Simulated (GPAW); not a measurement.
**Bands by layer and vacuum level of the (110) face of hcp Be (28-atom slab)**

How far below the vacuum do the levels of the (110) face of hcp Be (28-atom slab) lie, and where along the normal do they sit?

Method: DFT, PBEsol, PAW datasets of GPAW, plane waves, scalar-relativistic, in GPAW 26.7.0.

### 1. Starting point

The cell holds 28 atoms: 28 Be. Its edges and angles: a = 3.584 Å, b = 3.958 Å, c = 28.854 Å, α = 90.0°, β = 90.0°, γ = 90.0°. It derives from Be. How the cell was made: stoichiometric; both faces alike. Regions: L1, 2 atoms (2 Be); L2, 2 atoms (2 Be); L3, 2 atoms (2 Be); mid, 8 atoms (8 Be); rest, 14 atoms (14 Be). Vacuum lies along c.

Coordinates:

```xyz
28
Lattice="3.5842 0.0000 0.0000 0.0000 3.9583 0.0000 0.0000 0.0000 28.8545" Properties=species:S:1:pos:R:3
Be    2.6882    1.3194   21.8544
Be    0.8961    2.6388   21.8544
Be    2.6882    3.2985   20.7118
Be    0.8961    0.6597   20.7118
Be    2.6882    1.3194   19.5691
Be    0.8961    2.6388   19.5691
Be    2.6882    3.2985   18.4265
Be    0.8961    0.6597   18.4265
Be    2.6882    1.3194   17.2839
Be    0.8961    2.6388   17.2839
Be    2.6882    3.2985   16.1412
Be    0.8961    0.6597   16.1412
Be    2.6882    1.3194   14.9986
Be    0.8961    2.6388   14.9986
Be    2.6882    3.2985   13.8559
Be    0.8961    0.6597   13.8559
Be    2.6882    1.3194   12.7133
Be    0.8961    2.6388   12.7133
Be    2.6882    3.2985   11.5706
Be    0.8961    0.6597   11.5706
Be    2.6882    1.3194   10.4280
Be    0.8961    2.6388   10.4280
Be    2.6882    3.2985    9.2853
Be    0.8961    0.6597    9.2853
Be    2.6882    1.3194    8.1426
Be    0.8961    2.6388    8.1426
Be    2.6882    3.2985    7.0000
Be    0.8961    0.6597    7.0000
```

### 2. Relaxation

Levels and vacuum steps follow bond lengths, so the atoms are relaxed first. 12 atoms are held to stand for the bulk.

run.py

```python
import json
import numpy as np
from ase import Atoms
from ase.parallel import paropen
from gpaw import GPAW, PW, FermiDirac, Mixer, MixerDif, setup_paths
from ase.constraints import FixAtoms
from ase.optimize import BFGS

setup_paths.insert(0, '.')
atoms = Atoms(['Be', 'Be', 'Be', 'Be', 'Be', 'Be', 'Be', 'Be', 'Be', 'Be', 'Be', 'Be', 'Be', 'Be', 'Be', 'Be', 'Be', 'Be', 'Be', 'Be', 'Be', 'Be', 'Be', 'Be', 'Be', 'Be', 'Be', 'Be'],
              cell=[[3.5842, 0.0, 0.0], [0.0, 3.958256, 0.0], [0.0, 0.0, 28.85445]],
              scaled_positions=[[0.75, 0.333333, 0.757403], [0.25, 0.666667, 0.757403], [0.75, 0.833333, 0.717803], [0.25, 0.166667, 0.717803], [0.75, 0.333333, 0.678202], [0.25, 0.666667, 0.678202], [0.75, 0.833333, 0.638602], [0.25, 0.166667, 0.638602], [0.75, 0.333333, 0.599001], [0.25, 0.666667, 0.599001], [0.75, 0.833333, 0.559401], [0.25, 0.166667, 0.559401], [0.75, 0.333333, 0.5198], [0.25, 0.666667, 0.5198], [0.75, 0.833333, 0.4802], [0.25, 0.166667, 0.4802], [0.75, 0.333333, 0.440599], [0.25, 0.666667, 0.440599], [0.75, 0.833333, 0.400999], [0.25, 0.166667, 0.400999], [0.75, 0.333333, 0.361398], [0.25, 0.666667, 0.361398], [0.75, 0.833333, 0.321798], [0.25, 0.166667, 0.321798], [0.75, 0.333333, 0.282197], [0.25, 0.666667, 0.282197], [0.75, 0.833333, 0.242597], [0.25, 0.166667, 0.242597]],
              pbc=(True, True, True))
params = dict(mode=PW(420),
              xc='PBEsol',
              kpts={'size': (8, 8, 1), 'gamma': True},
              occupations=FermiDirac(0.05),
              nbands=-20,
              maxiter=200,
              txt='gs.txt',
              mixer=Mixer(0.05, 8, 80))
atoms.set_constraint(FixAtoms([8, 9, 10, 11, 12, 13, 14, 15, 16, 17, 18, 19]))
atoms.calc = calc = GPAW(**params)
opt = BFGS(atoms, trajectory='relax.traj', logfile='relax.log')
done = opt.run(fmax=0.03, steps=45)
atoms.get_potential_energy()
ef = calc.get_fermi_level()
nk, ns = len(calc.get_ibz_k_points()), calc.get_number_of_spins()
out = dict(free=atoms.get_potential_energy(force_consistent=True), ef=ef, nel=calc.get_number_of_electrons(), cell=atoms.cell[:], frac=atoms.get_scaled_positions(wrap=False),
           eig=[[calc.get_eigenvalues(k, s) for k in range(nk)] for s in range(ns)], forces=atoms.get_forces(apply_constraint=False), done=bool(done))
out['v'] = calc.get_electrostatic_potential().mean(axis=(0, 1))
with paropen('out.json', 'w') as f:
    json.dump(out, f, default=lambda a: a.tolist())
```

On the command line:

```sh
$ gpaw-setup -f PBEsol Be > setup.log
$ OMP_NUM_THREADS=1 mpirun -n 4 gpaw python run.py > run.log
```

Log:

```text
__  _  _
 | _ |_)|_||  |
 |__||  | ||/\| - 26.7.0

units:  Angstrom and eV
cores:  4
OpenMP: True

Versions:

Paths:

Git-hashes:

OMP_NUM_THREADS: 1

Environment variables:
  GPAW_CPUPY:          False
  GPAW_DEBUG:          False
  GPAW_MPI_BACKEND:    cgpaw
  GPAW_MPI_OPTIONS:    None
  GPAW_NO_C_EXTENSION: False
  GPAW_NO_GPU_MPI:     False
  GPAW_TRACE:          False
  GPAW_USE_GPUS:       False

Input parameters:
  mode=PW(ecut=420.0),
  kpts=MonkhorstPack(size=(8, 8, 1), gamma=True),
  maxiter=200,
  mixer=Pulay(name='pulay', nmaxold=8, beta=0.05, weight=80, sigma=0.015, g_ss=None),
  nbands=-20,
  occupations=Occupations(name='fermi-dirac', width=0.05, fixmagmom=False),
  xc=XC(name='PBEsol')

Diagonalizing LCAO Hamiltonian
Converting LCAO to pw mode
   .--------.
  /|        |
 * |        |
 | |        |
 | |        |
 | |        |
 | |        |
 | |        |
 | |        |
 | | Be     |
 | |    Bee |
 | |        |
 | |Bee     |
 | |    Bee |
 | |Be      |
 | | Be Be  |
 | |     Be |
 | |Bee     |
 | |    Be  |
 | |     Be |
 | |Bee     |
 | |    Bee |
 | |        |
 | |Bee     |
 | |    Bee |
 | |Be      |
 | | Be Be  |
 | |     Be |
 | |Be      |
 | |        |
 | |        |
 | |        |
 | |        |
 | |        |
 | |        |
 | .--------.
 |/        /
 *--------*

Atoms  # Å, Bohr magnetons
|    | symbol |        x |        y |         z |    initial magnetic moments |
|----|--------|----------|----------|-----------|-----------------------------|
|  0 |     Be | 2.688150 | 1.319417 | 21.854447 | ( 0.0000,  0.0000,  0.0000) |
|  1 |     Be | 0.896050 | 2.638839 | 21.854447 | ( 0.0000,  0.0000,  0.0000) |
|  2 |     Be | 2.688150 | 3.298545 | 20.711811 | ( 0.0000,  0.0000,  0.0000) |
|  3 |     Be | 0.896050 | 0.659711 | 20.711811 | ( 0.0000,  0.0000,  0.0000) |
|  4 |     Be | 2.688150 | 1.319417 | 19.569146 | ( 0.0000,  0.0000,  0.0000) |
|  5 |     Be | 0.896050 | 2.638839 | 19.569146 | ( 0.0000,  0.0000,  0.0000) |
|  6 |     Be | 2.688150 | 3.298545 | 18.426509 | ( 0.0000,  0.0000,  0.0000) |
|  7 |     Be | 0.896050 | 0.659711 | 18.426509 | ( 0.0000,  0.0000,  0.0000) |
|  8 |     Be | 2.688150 | 1.319417 | 17.283844 | ( 0.0000,  0.0000,  0.0000) |
|  9 |     Be | 0.896050 | 2.638839 | 17.283844 | ( 0.0000,  0.0000,  0.0000) |
| 10 |     Be | 2.688150 | 3.298545 | 16.141208 | ( 0.0000,  0.0000,  0.0000) |
| 11 |     Be | 0.896050 | 0.659711 | 16.141208 | ( 0.0000,  0.0000,  0.0000) |
| 12 |     Be | 2.688150 | 1.319417 | 14.998543 | ( 0.0000,  0.0000,  0.0000) |
| 13 |     Be | 0.896050 | 2.638839 | 14.998543 | ( 0.0000,  0.0000,  0.0000) |
| 14 |     Be | 2.688150 | 3.298545 | 13.855907 | ( 0.0000,  0.0000,  0.0000) |
| 15 |     Be | 0.896050 | 0.659711 | 13.855907 | ( 0.0000,  0.0000,  0.0000) |
[...]
Unit cell  # Å
| periodic |        x |        y |         z |   lengths |    angles |
|----------|----------|----------|-----------|-----------|-----------|
|      yes | 3.584200 | 0.000000 |  0.000000 |  3.584200 | 90.000000 |
|      yes | 0.000000 | 3.958256 |  0.000000 |  3.958256 | 90.000000 |
|      yes | 0.000000 | 0.000000 | 28.854450 | 28.854450 | 90.000000 |

Number of symmetries: 2
Symmetry operations  # r_c * U_cc + t_c -> r_c
|   | kind |            matrix            |
|---|------|------------------------------|
| 0 |  E   |  1, 0, 0,  0, 1, 0,  0, 0, 1 |
| 1 |  C2  | -1, 0, 0,  0,-1, 0,  0, 0, 1 |

BZ-sampling:
  Number of BZ points: 64
  Number of IBZ points: 34

  Monkhorst-Pack size: [8, 8, 1]
  Monkhorst-Pack shift: [0.0625, 0.0625, 0.0]

K-points  # in reciprocal-cell coordinates
|     |                                coordinates |     weight |
|-----|--------------------------------------------|------------|
|   0 | (  0.00000000,   0.00000000,   0.00000000) | 0.01562500 |
|   1 | (  0.00000000,   0.12500000,   0.00000000) | 0.03125000 |
|   2 | (  0.00000000,   0.25000000,   0.00000000) | 0.03125000 |
|   3 | (  0.00000000,   0.37500000,   0.00000000) | 0.03125000 |
|   4 | (  0.00000000,   0.50000000,   0.00000000) | 0.01562500 |
|   5 | (  0.12500000,  -0.37500000,   0.00000000) | 0.03125000 |
|   6 | (  0.12500000,  -0.25000000,   0.00000000) | 0.03125000 |
|   7 | (  0.12500000,  -0.12500000,   0.00000000) | 0.03125000 |
|   8 | (  0.12500000,   0.00000000,   0.00000000) | 0.03125000 |
|   9 | (  0.12500000,   0.12500000,   0.00000000) | 0.03125000 |
| ... |                                            |            |
|  33 | (  0.50000000,   0.50000000,   0.00000000) | 0.01562500 |

Plane wave coefficients: 8080
Cutoff: 420.0 eV

Spin-components: 1 (collinear spins)
Bands:           48
Projectors:      140
Spin-degeneracy: 2
Datatype:        complex128

  Storage: CPU
  Wave functions: 207_512_064 bytes (51_878_016 per core)
  Projectors: 181_573_056 bytes (45_393_264 per core)

Parallelization:
  kpt:    4
  domain: 1
  band:   1

Density:
  Valence electrons: 56.0
  Components: 1
  Grid points: [ 18  20 140]
  Charge: 0.0  # |e|

Potential:
  Grid points: [ 18  20 140]

species:
  Be:
    name:    Beryllium
    Z:       4.0
    valence: 2
    core:    2
    charge:  0.0  # [|e|]
    compensation charges:
      type: gauss
      rc: 0.25  # [Å]
      lmax: 2
    cutoffs:
      filter: 1.42  # [Å]
      core: 1.77  # [Å]
    projectors
    | kind |    occ | energy [eV] | rcut [Å] |
    |------|--------|-------------|----------|
    |   2s |  2.000 |      -5.543 |    0.794 |
    |   2p |  0.000 |      -1.968 |    0.794 |
    |    s |        |      21.668 |    0.794 |
    |    p |        |      25.243 |    0.794 |
    |    d |        |       0.000 |    0.794 |

    Using partial waves for Be as LCAO basis

Reference energy: -11074.743021  # eV

eigensolver:
  PPCG
  Converge bands: occupied
  niter=2

density mixing:
  Pulay-Mixer
  Linear mixing parameters: 0.05
  Old densities: 8
  Fourier metric: weight=80, sigma=0.015

occupation numbers:
  Fermi-Dirac:
    width: 0.0500  # eV

poisson solver:
  ecut: 3360.0  # eV

xc functional:
  name: PBEsol with 2 nearest neighbor stencil

Initialization done in: 3.912 s

convergence criteria:
- Maximum [total energy] change in last 3 cyles: 0.0005 eV / valence electron
- Maximum integral of absolute [dens]ity change: 0.0001 electrons / valence electron
- Maximum integral of absolute [eigenst]ate change: 4e-08 eV^2 / valence electron
maximum number of iterations: 200

SCF iterations
|iter     |     time |      energy | eigst |  dens |
|---------|----------|-------------|-------|-------|
|iter:   1|       0s | -109.310650 | +0.18 |       |
[...]
Converged in 10 steps
SCF loop duration: 23.720 s (2.372 s/step)
Energy contributions relative to reference atoms: (reference = -11074.743021)

Energy contributions:
  Kinetic:          75.229703
  Coulomb:         -31.696872
  Zero:              0.007719
  External:          0.000000
  Xc:             -150.743750
  Entropy:          -0.021609
  Spinorbit:         0.000000
  ----------------------------
  Free energy:    -107.224809
  Extrapolated:   -107.214004

dipole moment: (-0.000012, -0.000013, -0.000077)  # |e|*Ang

Fermi level: 2.274
Eigenvalues  # (at kpt = [0.000, 0.000, 0.000])
| band index |      eig [eV] | occ [0-2] |
|------------|---------------|-----------|
[...]
|        ... |               |           |
[...]
|        ... |               |           |
[...]
No gap
No difference between direct/indirect transitions

Forces  # eV/Ang
|        x |        y |        z |
|----------|----------|----------|
[...]
Force computation time: 0.972  # s
   .--------.
  /|        |
 * |        |
[...]
| |    Bee |
[...]
| |Bee     |
 | |    Bee |
 | |Be      |
 | | Be Be  |
[...]
| |Bee     |
 | |    Be  |
 | |     Be |
 | |Bee     |
 | |    Bee |
[...]
| |Bee     |
 | |    Bee |
 | |Be      |
 | | Be Be  |
 | |     Be |
 | |Be      |
[...]
| .--------.
 |/        /
 *--------*

Atoms  # Å, Bohr magnetons
|    | symbol |        x |        y |         z |    initial magnetic moments |
|----|--------|----------|----------|-----------|-----------------------------|
[...]
Unit cell  # Å
| periodic |        x |        y |         z |   lengths |    angles |
|----------|----------|----------|-----------|-----------|-----------|
|      yes | 3.584200 | 0.000000 |  0.000000 |  3.584200 | 90.000000 |
|      yes | 0.000000 | 3.958256 |  0.000000 |  3.958256 | 90.000000 |
|      yes | 0.000000 | 0.000000 | 28.854450 | 28.854450 | 90.000000 |

Initialization done in: 0.853 s

convergence criteria:
- Maximum [total energy] change in last 3 cyles: 0.0005 eV / valence electron
- Maximum integral of absolute [dens]ity change: 0.0001 electrons / valence electron
- Maximum integral of absolute [eigenst]ate change: 4e-08 eV^2 / valence electron
maximum number of iterations: 200

SCF iterations
|iter     |     time |      energy | eigst |  dens |
|---------|----------|-------------|-------|-------|
|iter:   1|     428s | -107.275473 | -3.15 |       |
|iter:   2|     430s | -107.221962 | -3.70 | -1.94 |
|iter:   3|     433s | -107.218047 | -4.68 | -2.34 |
[...]
|iter:   8|     446s | -107.215617c| -6.89 | -3.62 |
|iter:   9|     448s | -107.215617c| -7.54c| -4.02c|

Converged in 9 steps
SCF loop duration: 22.457 s (2.495 s/step)
Energy contributions relative to reference atoms: (reference = -11074.743021)

Energy contributions:
  Kinetic:          75.400239
  Coulomb:         -31.804092
  Zero:              0.007758
  External:          0.000000
  Xc:             -150.808788
  Entropy:          -0.021468
  Spinorbit:         0.000000
  ----------------------------
  Free energy:    -107.226351
  Extrapolated:   -107.215617

dipole moment: (-0.000593, -0.000655, -0.004808)  # |e|*Ang

Fermi level: 2.277
Eigenvalues  # (at kpt = [0.000, 0.000, 0.000])
| band index |      eig [eV] | occ [0-2] |
|------------|---------------|-----------|
[...]
|        ... |               |           |
[...]
|        ... |               |           |
[...]
No gap
No difference between direct/indirect transitions

Forces  # eV/Ang
|        x |        y |        z |
|----------|----------|----------|
[...]
|  0.00000 | -0.02116 | -0.02259 |  # Be  20
| -0.00000 |  0.02116 | -0.02259 |  # Be  21
|  0.00000 | -0.00134 | -0.02318 |  # Be  22
| -0.00000 |  0.00134 | -0.02318 |  # Be  23
|  0.00000 | -0.00241 |  0.00733 |  # Be  24
| -0.00000 |  0.00241 |  0.00733 |  # Be  25
|  0.00000 | -0.03712 |  0.04645 |  # Be  26
| -0.00000 |  0.03712 |  0.04645 |  # Be  27

Force computation time: 0.974  # s
   .--------.
  /|        |
 * |        |
[...]
| | Be     |
 | |    Bee |
 | |        |
 | |Bee     |
 | |    Bee |
 | |Be      |
 | | Be Be  |
 | |     Be |
 | |Bee     |
 | |    Be  |
 | |     Be |
 | |Bee     |
 | |    Bee |
 | |        |
 | |Bee     |
 | |    Bee |
 | |Be      |
 | | Be Be  |
 | |     Be |
 | |Be      |
 | |        |
 | |        |
 | |        |
 | |        |
 | |        |
 | |        |
 | .--------.
 |/        /
 *--------*

Atoms  # Å, Bohr magnetons
|    | symbol |        x |        y |         z |    initial magnetic moments |
|----|--------|----------|----------|-----------|-----------------------------|
[...]
| 20 |     Be | 2.688150 | 1.326011 | 10.458592 | ( 0.0000,  0.0000,  0.0000) |
| 21 |     Be | 0.896050 | 2.632245 | 10.458592 | ( 0.0000,  0.0000,  0.0000) |
| 22 |     Be | 2.688150 | 3.298373 |  9.311530 | ( 0.0000,  0.0000,  0.0000) |
| 23 |     Be | 0.896050 | 0.659883 |  9.311530 | ( 0.0000,  0.0000,  0.0000) |
| 24 |     Be | 2.688150 | 1.348680 |  8.151480 | ( 0.0000,  0.0000,  0.0000) |
| 25 |     Be | 0.896050 | 2.609576 |  8.151480 | ( 0.0000,  0.0000,  0.0000) |
| 26 |     Be | 2.688150 | 3.318270 |  7.153330 | ( 0.0000,  0.0000,  0.0000) |
| 27 |     Be | 0.896050 | 0.639986 |  7.153330 | ( 0.0000,  0.0000,  0.0000) |

Unit cell  # Å
| periodic |        x |        y |         z |   lengths |    angles |
|----------|----------|----------|-----------|-----------|-----------|
|      yes | 3.584200 | 0.000000 |  0.000000 |  3.584200 | 90.000000 |
|      yes | 0.000000 | 3.958256 |  0.000000 |  3.958256 | 90.000000 |
|      yes | 0.000000 | 0.000000 | 28.854450 | 28.854450 | 90.000000 |

Initialization done in: 0.863 s

convergence criteria:
- Maximum [total energy] change in last 3 cyles: 0.0005 eV / valence electron
- Maximum integral of absolute [dens]ity change: 0.0001 electrons / valence electron
- Maximum integral of absolute [eigenst]ate change: 4e-08 eV^2 / valence electron
maximum number of iterations: 200

SCF iterations
|iter     |     time |      energy | eigst |  dens |
|---------|----------|-------------|-------|-------|
|iter:   1|     452s | -107.233217c| -3.57 |       |
|iter:   2|     455s | -107.220054c| -4.35 | -2.23 |
|iter:   3|     457s | -107.218054c| -5.02 | -2.50 |
|iter:   4|     460s | -107.216813c| -4.75 | -2.70 |
|iter:   5|     463s | -107.216672c| -5.46 | -3.15 |
|iter:   6|     465s | -107.216665c| -7.12 | -3.60 |
|iter:   7|     468s | -107.216652c| -7.01 | -3.64 |
|iter:   8|     470s | -107.216656c| -7.19 | -3.85 |
|iter:   9|     472s | -107.216654c| -7.56c| -4.04c|

Converged in 9 steps
SCF loop duration: 22.874 s (2.542 s/step)
Energy contributions relative to reference atoms: (reference = -11074.743021)

Energy contributions:
  Kinetic:          75.612000
  Coulomb:         -31.943471
  Zero:              0.007760
  External:          0.000000
  Xc:             -150.882280
  Entropy:          -0.021324
  Spinorbit:         0.000000
  ----------------------------
  Free energy:    -107.227315
  Extrapolated:   -107.216654

dipole moment: (-0.001226, -0.001354, -0.009800)  # |e|*Ang

Fermi level: 2.279
Eigenvalues  # (at kpt = [0.000, 0.000, 0.000])
| band index |      eig [eV] | occ [0-2] |
|------------|---------------|-----------|
[...]
|        ... |               |           |
[...]
|         28 |         2.338 |     0.472 |
|         29 |         2.968 |     0.000 |
|         30 |         3.183 |     0.000 |
|         31 |         3.364 |     0.000 |
|         32 |         3.462 |     0.000 |
|         33 |         3.509 |     0.000 |
|         34 |         3.616 |     0.000 |
|         35 |         3.694 |     0.000 |
|        ... |
```

Elapsed: 8.5 min, on 4 MPI ranks of AMD EPYC 9R45, shared host.

Step by step:

```
step  energy less that of the first step (eV)  largest force (eV/Å)
   1                                   0.0000                0.6295
   2                                  -0.0300                0.5740
   3                                  -0.1452                0.1914
   4                                  -0.1506                0.1623
   5                                  -0.1543                0.1547
   6                                  -0.1673                0.1202
   7                                  -0.1716                0.0985
   8                                  -0.1737                0.0967
   9                                  -0.1753                0.0798
  10                                  -0.1780                0.0706
  11                                  -0.1808                0.0729
  12                                  -0.1827                0.0658
  13                                  -0.1841                0.0728
  14                                  -0.1854                0.0778
  15                                  -0.1871                0.0595
  16                                  -0.1881                0.0313
  17                                  -0.1886                0.0244
```

The atoms that moved most (Å):

```
atom     dx      dy      dz  length
 Be1  0.000   0.018  -0.159   0.160
 Be2  0.000  -0.018  -0.159   0.160
Be27  0.000   0.018   0.159   0.160
Be28  0.000  -0.018   0.159   0.160
 Be7  0.000   0.006  -0.031   0.032
 Be8  0.000  -0.006  -0.031   0.032
Be21  0.000   0.006   0.031   0.032
Be22  0.000  -0.006   0.031   0.032
```

Final coordinates:

```xyz
28
Lattice="3.5842 0.0000 0.0000 0.0000 3.9583 0.0000 0.0000 0.0000 28.8544" Properties=species:S:1:pos:R:3
Be    2.6881    1.3378   21.6957
Be    0.8961    2.6205   21.6957
Be    2.6881    3.3283   20.7005
Be    0.8961    0.6299   20.7005
Be    2.6881    1.3193   19.5412
Be    0.8961    2.6390   19.5412
Be    2.6882    3.3050   18.3951
Be    0.8961    0.6532   18.3951
Be    2.6882    1.3194   17.2838
Be    0.8961    2.6388   17.2838
Be    2.6882    3.2985   16.1412
Be    0.8961    0.6597   16.1412
Be    2.6882    1.3194   14.9985
Be    0.8961    2.6388   14.9985
Be    2.6882    3.2985   13.8559
Be    0.8961    0.6597   13.8559
Be    2.6882    1.3194   12.7132
Be    0.8961    2.6388   12.7132
Be    2.6882    3.2985   11.5706
Be    0.8961    0.6597   11.5706
Be    2.6882    1.3259   10.4594
Be    0.8961    2.6324   10.4594
Be    2.6881    3.2984    9.3132
Be    0.8961    0.6599    9.3132
Be    2.6881    1.3492    8.1540
Be    0.8961    2.6090    8.1540
Be    2.6881    3.3169    7.1587
Be    0.8961    0.6413    7.1587
```

Numbers from this step:

* free energy: -107.2277 eV
* Fermi energy: 2.279 eV
* work function, upper face: 3.978 eV
* work function, lower face: 3.978 eV

The relaxation ends 6.7 meV an atom lower, with a reported largest force of 0.024 eV/Å.

[end of part 1 of 5]

[Logs are printed without paths, hosts, clocks, repeated set-up lines and the standing remarks that a program may print on its own settings, such as how far it seeks lower states.]

[Hosts, paths, dates, database ids (printed as entryN), source tags and the programs' standing remarks are cut or masked in the printed files.]

[Maps of the electrostatic potential energy from the unnamed code leave out the sawtooth potential of an applied field or a dipole correction, so their vacuum need not be flat; work functions include it.]
